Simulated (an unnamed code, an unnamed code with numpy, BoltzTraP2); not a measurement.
## AlGaN2: hole mobility, acoustic against temperature, fitted and tested on a withheld row

System: AlGaN2, 1 Al, 1 Ga and 2 N in the cell, space group P-4m2. Cell as run: a = 3.115, b = 3.115, c = 4.384 Å, angles 90.0, 90.0, 90.0°, 4 atoms. From the study “AlGaN2: polar coupling, polarons and model mobilities”.

Method: DFT LDA, scalar-relativistic, plane waves, PAW (unnamed code). Settings shared by all rows: cutoff 420 eV. The relaxation-time mobilities include in-scattering, computed again from the inputs after a first pass without it. The continuum model cannot tell whether a carrier traps itself on a few atoms, as holes do in many halides and oxides. Two models stand side by side: the polaron model dresses the carrier and counts polar modes alone, while the relaxation-time model keeps the bare mass and adds acoustic and impurity scattering, so their mobilities need not agree. Hellwarth's formula also reads low where kT is well under the phonon energy, by about 3kT/2ħω. These are closed-form models on parabolic, isotropic bands, good for trends.

Models at n = N_ionised = 1e16 cm^-3; no intervalley or optical deformation scattering.

Computed values, one withheld:

```tsv
temperature (K)	hole mobility, acoustic (cm²/Vs)
100	4390
150	2390
200	1550
300	845
400	549
500	393
700	?
```

Choose a law, fit it, and give the withheld hole mobility, acoustic (temperature = 700 K).

**Law.** Phonon-limited mobilities often follow a power of the temperature over a limited range, a straight line of ln μ against ln T. Only rows from 200 K up are used. In symbols, ln μ = c0 + c1 ln T, with hole mobility, acoustic in cm²/Vs.

**Fit.** Least squares on 4 rows: the means are 5.80205 for ln T and 6.5918 for ln μ; the sums about the means are Sxx = 0.469506 and Sxy = -0.703123. So c1 = Sxy/Sxx = -1.4976 and c0 = 6.5918 − c1 × 5.80205 = 15.281.

```tsv
temperature (K)	ln T	ln μ	computed	fit	computed − fit
200	5.2983	7.3460	1550	1550.4	-0.4
300	5.7038	6.7393	845	844.7	0.3
400	5.9915	6.3081	549	549.0	0.0
500	6.2146	5.9738	393	393.1	-0.1
```

The exponent is c1 = -1.5, so μ goes as T^-1.5 over this range. This recovers the T^(−3/2) law that the deformation-potential formula has built in.

**Prediction.** At temperature = 700 K, ln T = 6.5511, the fit gives ln μ = 5.4701, so the law predicts 237.5 cm²/Vs. The computed value is 237 cm²/Vs, within one unit of its last digit of the prediction. The row lies beyond the fitted rows, so this is an extrapolation.

Measured cost of this study's runs, whether or not they are used above (LDA, AlGaN2, 4 atoms), all on 2 threads of Arm Neoverse V2, shared host:

| program | run | k-mesh | cutoff | dense mesh | runs | wall time |
| --- | --- | --- | --- | --- | --- | --- |
| unnamed code | SCF | 6×6×4 | 420 eV | – | 3 | 0.97 to 1.4 s each |
| unnamed code | cell relaxation | 8×8×6 | 420 eV | – | 2 | 4.2 to 14 s each |
| unnamed code | SCF | 8×8×6 | 420 eV | – | 1 | 1.8 s |
| unnamed code | SCF, dense-mesh levels and bands, from a saved state | 8×8×6 | 420 eV | 18×18×14 | 1 | 14 s |
| unnamed code | SCF and states at listed k-points, from a saved state | 8×8×6 | 420 eV | – | 1 | 8.3 s |
| BoltzTraP2 | BoltzTraP2 interpolation and integration | – | – | 18×18×14 | 1 | 4.9 s |
| unnamed code | relaxation of atoms and states at listed k-points | 6×6×4 | 420 eV | – | 6 | 2.6 to 8.7 s each |
| unnamed code | DFPT phonons | 8×8×6 | 420 eV | – | 1 | 68 s |

[Launcher and loader lines and one remark on files are left out of these logs.]

[Logs are printed without paths, hosts, clocks, repeated set-up lines and the standing remarks that a program may print on its own settings, such as how far it seeks lower states.]

[Hosts, paths, dates, database ids (printed as entryN), source tags and the programs' standing remarks are cut or masked in the printed files.]
